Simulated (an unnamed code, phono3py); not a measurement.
# ZnSe (Stilleite, F-43m): lattice thermal conductivity, part 2 of 3

Wanted: κ(T), lifetimes and mean free paths for ZnSe (Stilleite).

Measurements to reproduce:
- thermal conductivity 19 W/m/K near room temperature (given in “Combining the AFLOW GIBBS and Elastic Libraries to efficiently and robustly screen thermo-mechanical properties of solids”, 2017, arXiv:1611.05714)

unnamed code; DFT LDA, scalar-relativistic, plane waves, PAW; PAW set soft_1.

So far. Step 2 (A first coarse run): The start is under -3.4 GPa at this level and looks like an insulator or semiconductor on this mesh. Step 4 (Relaxing to small residual forces and stress): The residual pressure is -0.0024 GPa, small enough for phonons. The relaxed cell has a = 5.567 Å (conventional setting).

### 6. Third-order constants on small settings, third order supercell 2×2×2, atoms in the supercell 16

A small supercell and a short cutoff cost little, and show how far such settings carry.

input.yaml

```yaml
crystal:
  lattice:
    - [0.0, 2.7836754434, 2.7836754434]
    - [2.7836754434, 0.0, 2.7836754434]
    - [2.7836754434, 2.7836754434, 0.0]
  atoms:
    - { symbol: Zn, position: [0.0, 0.0, 0.0] }
    - { symbol: Se, position: [0.25, 0.25, 0.25] }
kpoints:
  mp_grid: { grid: [6, 6, 6] }
hamiltonian:
  xc: lda
  pseudopotentials: { kind: paw, paw: { folder: soft_1 }, xc_functional: pbe }
scf:
  occupations: { method: fixed }
  lower_state_search: "off"
output:
  eigenvalues: true
phonons:
  method: fd
  dielectric: true
  supercell: [2, 2, 2]
  temperatures: { t_max: 1000, t_step: 50 }
  qpath:
    path:
      - [[0.0, 0.0, 0.0], [-0.5, -0.5, 0.0], [-0.375, -0.375, 0.25]]
      - [[-0.375, 0.0, 0.375], [0.0, 0.0, 0.0], [0.0, 0.0, 0.5], [-0.5, -0.25, 0.25], [-0.5, -0.5, 0.0]]
    npoints: 10
  third_order: { supercell: [2, 2, 2], pair_cutoff: 2.561 }
  lattice_thermal_conductivity:
    qmesh: [11, 11, 11]
    temperatures: [100.0, 150.0, 200.0, 300.0, 400.0, 500.0, 600.0, 800.0]
    isotope_mass_variance:
      - { species: Se, variance: 0.0004628 }
      - { species: Zn, variance: 0.0005982 }
```

Launch:

```console
$ dft run input.yaml --threads 8 --pin off --max-ram 19456MiB --backend cpu --events-out ev --progress --plain --runs-dir out
```

Numbers of over 12 decimals in the logs are rounded to 6 here.

Log:

```text
Warning: phonons: the dynamical matrix that this run interpolates holds no multipole term above the dipole-dipole one, and a site of this crystal is no centre of inversion, so its interpolated transverse optical and acoustic branches and sound speeds can stay off near Gamma, and the density of states and the thermodynamics with them. What a run solves at a wave vector of phonons.qpoints, Gamma apart, where the deck admits one, is free of this, and under fd what a larger phonons.supercell samples
Warning: phonons.dielectric: true without phonons.rigid_motions: the static dielectric tensor ε⁰ will be withheld (ε∞, Z* and the rows of modes are given); for a crystal or a slab, whose only rigid motions are the translations, set phonons.rigid_motions: translations
[...]
Crystal: 16 atoms, lattice volume = 345.124 Å³
Basis set: ecut = 420 eV, 6735 PW (Γ)
Bands: 135, of which v1, the nominal top of the filled ones, is band 112 counted from 1 (111 counted from 0)
Symmetry: 192 space group operations
k-points: 4 of 27 (time reversal used)
[...]
SCF iter   1: F=—  HF=-69046.832144 eV  |F-HF|=—  |Δ(HF+E_count)|=         —  Δρ=4.98e-8  dr2=3.34e-12  ethr=1.00e-12  ⟨swp⟩=3.0  Hψ=1363  notcnv=0
[...]
SCF iter   2: F=-69046.832144 eV  HF=-69046.832144 eV  |F-HF|=0.00e0  |Δ(HF+E_count)|=  1.46e-11  Δρ=1.70e-8  dr2=5.40e-13  ethr=1.00e-12  ⟨swp⟩=4.0  Hψ=1586  notcnv=0
SCF 1 converged in 2 iterations: F = -69046.832144 eV  dr2 = 5.40e-13
[...]
Crystal: 2 atoms, lattice volume = 43.141 Å³
Basis set: ecut = 420 eV, 869 PW (Γ), exchange–correlation on 54×54×54 points (8 copies of the dense FFT grid, shifted against one another)
Bands: 18, of which v1, the nominal top of the filled ones, is band 14 counted from 1 (13 counted from 0)
Symmetry: 24 space group operations
k-points: 46 of 216 (irreducible under 4 space group operations, time reversal used)
[...]
SCF iter   1: F=—  HF=-8630.854019 eV  |F-HF|=—  |Δ(HF+E_count)|=         —  Δρ=4.96e-7  dr2=1.05e-10  ethr=1.39e-7  ⟨swp⟩=3.2  Hψ=6342  notcnv=0  defer=86
eigensolver tolerance schedule: the retry pair's looser diagonalisation over-reported the residual by 369341.09 of it (diagonalisation noise at an unbounded share of the residual, at the tolerance the schedule requests for it); recorded, not acted on — ethr = c·dr2/N_el stays at c = 1.0e-1
[...]
SCF iter   2: F=—  HF=-8630.854019 eV  |F-HF|=—  |Δ(HF+E_count)|=   7.02e-8  Δρ=4.23e-7  dr2=1.16e-10  ethr=1.00e-12  ⟨swp⟩=3.8  Hψ=2177  notcnv=0  defer=60
SCF iter   3: F=-8630.854019 eV  HF=-8630.854019 eV  |F-HF|=2.73e-11  |Δ(HF+E_count)|=  5.28e-11  Δρ=2.25e-7  dr2=2.34e-11  ethr=1.00e-12  ⟨swp⟩=4.5  Hψ=3408  notcnv=0
SCF 2 converged in 3 iterations: F = -8630.854019 eV  dr2 = 2.34e-11
[...]
NSCF: frozen V_eff on 2 k-points
DFPT response loops at Γ: preconditioner auto → none (the input reference at scf.mixing.eps_inf says where Resta's filter doesn't serve); β = 0.50; Broyden in place of MSR1
── the response to a field inside a basis, on 8×8×8 k-points: an SCF that follows is theirs, and a resumed run solves both again ──
Bands: 15, of which v1, the nominal top of the filled ones, is band 14 counted from 1 (13 counted from 0)
k-points: 60
[...]
Eigensolver: Dense (60 Hₖ)
SCF iter   1: F=—  HF=-8630.860168 eV  |F-HF|=—  |Δ(HF+E_count)|=         —  Δρ=2.51e-4  dr2=3.88e-5  ethr=1.00e-1
[...]
SCF iter   4: F=-8630.860153 eV  HF=-8630.860153 eV  |F-HF|=1.15e-7  |Δ(HF+E_count)|=   2.71e-8  Δρ=2.03e-5  dr2=9.78e-8  ethr=1.16e-9
SCF 1 converged in 4 iterations: F = -8630.860153 eV  dr2 = 9.78e-8
[...]
Symmetry: 2 space group operations
k-points: 10 of 27 (time reversal used)
[...]
SCF iter   9: F=-69046.832122 eV  HF=-69046.832122 eV  |F-HF|=1.46e-11  |Δ(HF+E_count)|=  1.46e-11  Δρ=2.68e-8  dr2=2.44e-12  ethr=1.00e-12  ⟨swp⟩=6.0  Hψ=6403  notcnv=0
SCF 2 converged in 9 iterations: F = -69046.832122 eV  dr2 = 2.44e-12
[...]
SCF iter   9: F=-69046.832115 eV  HF=-69046.832115 eV  |F-HF|=2.91e-11  |Δ(HF+E_count)|=  2.91e-11  Δρ=2.62e-8  dr2=2.05e-12  ethr=1.00e-12  ⟨swp⟩=5.0  Hψ=6356  notcnv=0
SCF 3 converged in 9 iterations: F = -69046.832115 eV  dr2 = 2.05e-12
[...]
SCF iter   3: F=-69046.832144 eV  HF=-69046.832144 eV  |F-HF|=0.00e0  |Δ(HF+E_count)|=  5.82e-11  Δρ=1.14e-7  dr2=2.91e-11  ethr=1.00e-12  ⟨swp⟩=3.0  Hψ=1656  notcnv=0
SCF 4 converged in 3 iterations: F = -69046.832144 eV  dr2 = 2.91e-11
Symmetry: 48 space group operations
k-points: 6 of 27 (time reversal used)
[...]
SCF 5 converged in 3 iterations: F = -69046.832144 eV  dr2 = 6.52e-11
Symmetry: 6 space group operations
[...]
SCF iter   9: F=-69046.828888 eV  HF=-69046.828888 eV  |F-HF|=1.46e-10  |Δ(HF+E_count)|=  1.02e-10  Δρ=2.31e-7  dr2=2.16e-10  ethr=1.00e-12  ⟨swp⟩=5.0  Hψ=2989  notcnv=0
SCF 6 converged in 9 iterations: F = -69046.828888 eV  dr2 = 2.16e-10
[...]
SCF iter  10: F=-69046.821921 eV  HF=-69046.821921 eV  |F-HF|=0.00e0  |Δ(HF+E_count)|=  1.02e-10  Δρ=1.82e-7  dr2=1.29e-10  ethr=1.00e-12  ⟨swp⟩=4.1  Hψ=4748  notcnv=0
SCF 7 converged in 10 iterations: F = -69046.821921 eV  dr2 = 1.29e-10
[...]
SCF iter   5: F=—  HF=-69046.827254 eV  |F-HF|=—  |Δ(HF+E_count)|=   3.24e-6  Δρ=3.62e-5  dr2=4.03e-6  ethr=9.25e-9  ⟨swp⟩=2.0  Hψ=1760  notcnv=0  defer=168
[...]
SCF iter   9: F=-69046.827221 eV  HF=-69046.827221 eV  |F-HF|=2.76e-10  |Δ(HF+E_count)|=  4.22e-10  Δρ=4.92e-7  dr2=8.55e-10  ethr=1.00e-12  ⟨swp⟩=5.1  Hψ=5660  notcnv=0
SCF 35 converged in 9 iterations: F = -69046.827221 eV  dr2 = 8.55e-10
[...]
SCF iter   9: F=-69046.828790 eV  HF=-69046.828790 eV  |F-HF|=1.46e-11  |Δ(HF+E_count)|=  1.02e-10  Δρ=2.39e-7  dr2=1.98e-10  ethr=1.00e-12  ⟨swp⟩=4.6  Hψ=4967  notcnv=0
SCF 36 converged in 9 iterations: F = -69046.828790 eV  dr2 = 1.98e-10
[...]
SCF iter   9: F=-69046.818947 eV  HF=-69046.818947 eV  |F-HF|=1.31e-10  |Δ(HF+E_count)|=  3.20e-10  Δρ=4.49e-7  dr2=7.40e-10  ethr=1.00e-12  ⟨swp⟩=5.0  Hψ=5237  notcnv=0
SCF 37 converged in 9 iterations: F = -69046.818947 eV  dr2 = 7.40e-10
[...]
SCF iter  10: F=-69046.824011 eV  HF=-69046.824011 eV  |F-HF|=1.46e-11  |Δ(HF+E_count)|=  1.16e-10  Δρ=1.64e-7  dr2=1.28e-10  ethr=1.00e-12  ⟨swp⟩=4.0  Hψ=6649  notcnv=0
SCF 38 converged in 10 iterations: F = -69046.824011 eV  dr2 = 1.28e-10
[...]
SCF iter   9: F=-69046.825657 eV  HF=-69046.825657 eV  |F-HF|=2.91e-11  |Δ(HF+E_count)|=   1.30e-9  Δρ=5.19e-7  dr2=8.67e-10  ethr=1.00e-12  ⟨swp⟩=5.0  Hψ=7942  notcnv=0
SCF 39 converged in 9 iterations: F = -69046.825657 eV  dr2 = 8.67e-10
[...]
SCF iter  10: F=-69046.825489 eV  HF=-69046.825489 eV  |F-HF|=1.46e-11  |Δ(HF+E_count)|=  1.60e-10  Δρ=1.74e-7  dr2=1.40e-10  ethr=1.00e-12  ⟨swp⟩=4.0  Hψ=4749  notcnv=0
SCF 40 converged in 10 iterations: F = -69046.825489 eV  dr2 = 1.40e-10
[...]
SCF iter   9: F=-69046.824228 eV  HF=-69046.824228 eV  |F-HF|=1.02e-10  |Δ(HF+E_count)|=  9.90e-10  Δρ=4.88e-7  dr2=7.99e-10  ethr=1.00e-12  ⟨swp⟩=5.0  Hψ=5109  notcnv=0
SCF 41 converged in 9 iterations: F = -69046.824228 eV  dr2 = 7.99e-10
SCF converged after 2 iterations
Free energy (F): -69046.832144 eV
[...]
Internal energy: -69046.832144 eV  (E = F + TS)
E sigma→0 (E₀):  -69046.832144 eV
Fermi energy:    6.961885 eV
[...]
--- Band table (eV) ---
  k-point 0: bands = [... 108 lower, 6.0058, 6.9619, 6.9619, 6.9619, 8.2059, 9.4052, 9.4052, 9.4052, ... 19 higher]
  k-point 1: bands = [... 108 lower, 6.2104, 6.2104, 6.6803, 6.6803, 9.4967, 9.5565, 10.2139, 10.2139, ... 19 higher]
  k-point 2: bands = [... 108 lower, 5.9693, 5.9693, 6.1935, 6.1935, 10.1252, 10.2972, 10.7036, 10.7036, ... 19 higher]
  k-point 3: bands = [... 108 lower, 5.5480, 5.6775, 5.6775, 6.5394, 10.5776, 10.6440, 10.6827, 10.6827, ... 19 higher]
--- Phonons: 2 displaced members + reference (amplitude 0.0025 Å, Σ member SCF iterations 18) ---
  symmetry images taken by strict's conditions (phonons.symmetry_images: auto; settled by the asymmetry read); asymmetry of the core-correction force 2.5e-7 eV/Å at the most on a site, 2.3e-6 eV/Å summed over every site of the supercell
  ASR residual: 4.159e-4 → 0.000e0 eV/Å²; symmetrization residual: 4.174e-5 eV/Å²
  largest component of a force at the reference: 1.5e-16 eV/Å
  ASR residual per site (eV/Å²): 5.84e-5 4.16e-4
  Γ frequencies (cm⁻¹): 0.00 0.00 0.00 217.77 217.77 217.77
  Unit cell's response to a homogeneous field: 3 representative field directions (Σ response iterations 15)
  ε∞ (high-frequency dielectric tensor):
        7.507361     0.000000    -0.000000
        0.000000     7.507361     0.000000
       -0.000000     0.000000     7.507361
  ε⁰ (static dielectric tensor): not given — the deck does not say what the cell's rigid motions are, and on a molecule in a box or a wire the rigid rotations would enter the sum over the modes at Γ. For a crystal or a slab, whose only rigid motions are the translations, set phonons.rigid_motions: translations.
  Born effective charges Z* (e; rows j = field, columns β = displacement):
    site 0:
         1.96867   -0.00000    0.00000
         0.00000    1.96867   -0.00000
        -0.00000   -0.00000    1.96867
    site 1:
        -1.96867    0.00000   -0.00000
        -0.00000   -1.96867    0.00000
         0.00000    0.00000   -1.96867
  Z* charge neutrality: 3.457e-4 e pre-enforcement
  solved inside a basis spanned on the 6×6×6 k-mesh, on 8×8×8 k-points transformed towards the longest dipole: ε∞ is read to err by 2.0e-2, Z* by 1.7e-2 e; Z* is corrected for what the basis lacks
  optical modes at Γ without the LO–TO term, one row a degenerate level:
      ω (cm⁻¹)  modes    IR ((D/Å)²/amu)
        217.77      3             7.4996
  optical modes at Γ + LO–TO along q̂ = [1.0000, 0.0000, 0.0000]:
      ω (cm⁻¹)  modes    IR ((D/Å)²/amu)
        217.77      2             4.9997
        252.76      1             2.4999
  optical modes at Γ + LO–TO along q̂ = [0.0000, 1.0000, 0.0000]:
      ω (cm⁻¹)  modes    IR ((D/Å)²/amu)
        217.77      2             4.9997
        252.76      1             2.4999
  optical modes at Γ + LO–TO along q̂ = [0.0000, 0.0000, 1.0000]:
      ω (cm⁻¹)  modes    IR ((D/Å)²/amu)
        217.77      2             4.9997
        252.76      1             2.4999
  density of states and harmonic sums: on the 20×20×20 q-mesh, interpolated from the force constants of a 2×2×2 supercell (with the dipole–dipole term)
  largest difference from the sums on the solved wave vectors: F 6.64e-2 eV, S 9.88e-5 and C_V 3.23e-5 eV/K
  zero-point energy: 0.059249 eV/cell   skipped modes (ω ≤ 0): 3   left out of the sums: 6.25e-5 of the cell's modes: C_V's classical limit lies that fraction below 3 k_B per atom; for a crystal, a wire or a layer, F and S can be off by more, and a phonons.interpolated_qmesh denser along its periods is the remedy for the sampling
--- Third-order force constants: 36 member SCFs in a 2×2×2 supercell (pair cutoff 2.561 Å, amplitude 0.03 Å, SCF threshold 1.00e-9 eV, Σ member SCF iterations 337) ---
[...]
26 force-constant blocks with the first atom in the home cell, fitted with 10 parameters over 4 symmetry orbits; no atom triplet left out
  sum-rule residual: 3.892e-1 → 1.457e-14 eV/Å³; symmetrization residual: 1.296e-2 eV/Å³; largest sum-rule correction relative to its orbit: 5.185e-2, on the orbit of the block of home site 0 with site 1 of cell (-1, 0, 0) and site 0 of cell (0, 0, 0), whose norm before the correction was 2.470e1 eV/Å³
--- Lattice thermal conductivity: 11×11×11 mesh (56 irreducible points), tetrahedron method ---
  three-phonon and isotope scattering only; four-phonon, boundary and, in a metal, phonon-electron scattering are left out
  each conductivity is what the modes' populations carry and what the coherences between them add
  conductivity (a third of the tensor's trace), W/(m K), in the relaxation-time approximation and from the full solution:
       T (K)   relaxation time   full solution  iterations             ending  least Ritz value
      100.00           57.7980         57.8852           6          converged          8.141e-1
      150.00           38.0264         38.2447           6          converged          7.932e-1
      200.00           28.5545         28.7981           6          converged          7.797e-1
      300.00           19.2418         19.4654           7          converged          7.632e-1
      400.00           14.5805         14.7739           7          converged          7.534e-1
      500.00           11.7625         11.9306           7          converged          7.468e-1
      600.00            9.8699         10.0179           7          converged          7.421e-1
      800.00            7.4847          7.6035           7          converged          7.358e-1
```

Run time: 4.6 min. Hardware: 8 threads of Arm Neoverse V2, shared host; peak memory 2.1 GiB; 35 min of CPU time.

Numbers from this step:

- Γ frequencies: 0, 0, 0, 217.8, 217.8, 217.8 cm⁻¹ (negative: imaginary)
- lowest frequency on the path: 0 cm⁻¹
- zero-point energy: 0.05925 eV/cell
- point group: -43m
- highest frequency: 252.8 cm⁻¹
- Debye temperature from the second moment: 324 K
- κ at 300 K (relaxation time): 19.24 W/m/K
- κ at 300 K (full solution): 19.47 W/m/K
- dipole term: run
- mean free path at half of κ: 80 nm
- share of κ above the three lowest branches: 0.031
- third-order blocks: 26
- periodic aliases dropped: 0
- largest relative sum-rule correction: 0.05185
- displaced cells, third order: 36

W/m/K. Kappa, by row:

```csv
T (K),RTA xx,RTA yy,RTA zz,full xx,full yy,full zz,coherence part xx,coherence part yy,coherence part zz,ending,iterations,least Ritz value
100,57.8,57.8,57.8,57.89,57.89,57.89,0.01637,0.01637,0.01637,converged,6,0.814
150,38.03,38.03,38.03,38.24,38.24,38.24,0.02751,0.02751,0.02751,converged,6,0.793
200,28.55,28.55,28.55,28.8,28.8,28.8,0.03532,0.03532,0.03532,converged,6,0.78
300,19.24,19.24,19.24,19.47,19.47,19.47,0.04606,0.04606,0.04606,converged,7,0.763
400,14.58,14.58,14.58,14.77,14.77,14.77,0.05397,0.05397,0.05397,converged,7,0.753
500,11.76,11.76,11.76,11.93,11.93,11.93,0.06064,0.06064,0.06064,converged,7,0.747
600,9.87,9.87,9.87,10.02,10.02,10.02,0.06662,0.06662,0.06662,converged,7,0.742
800,7.485,7.485,7.485,7.603,7.603,7.603,0.07733,0.07733,0.07733,converged,7,0.736
```

This rung gives 19.2 W/(m K) at 300 K by relaxation time, but with 16 atoms, 1 neighbour distance inside the cutoff and a 11×11×11 mesh it is a test, not the conductivity of the crystal.

(Part 2 of 3 ends here.)

[Logs are printed without paths, hosts, clocks, repeated set-up lines and the standing remarks that a program may print on its own settings, such as how far it seeks lower states.]

[Hosts, paths, dates, database ids (printed as entryN), source tags and the programs' standing remarks are cut or masked in the printed files.]

[A step with changed settings may run another functional than the one named; its input shows which.]
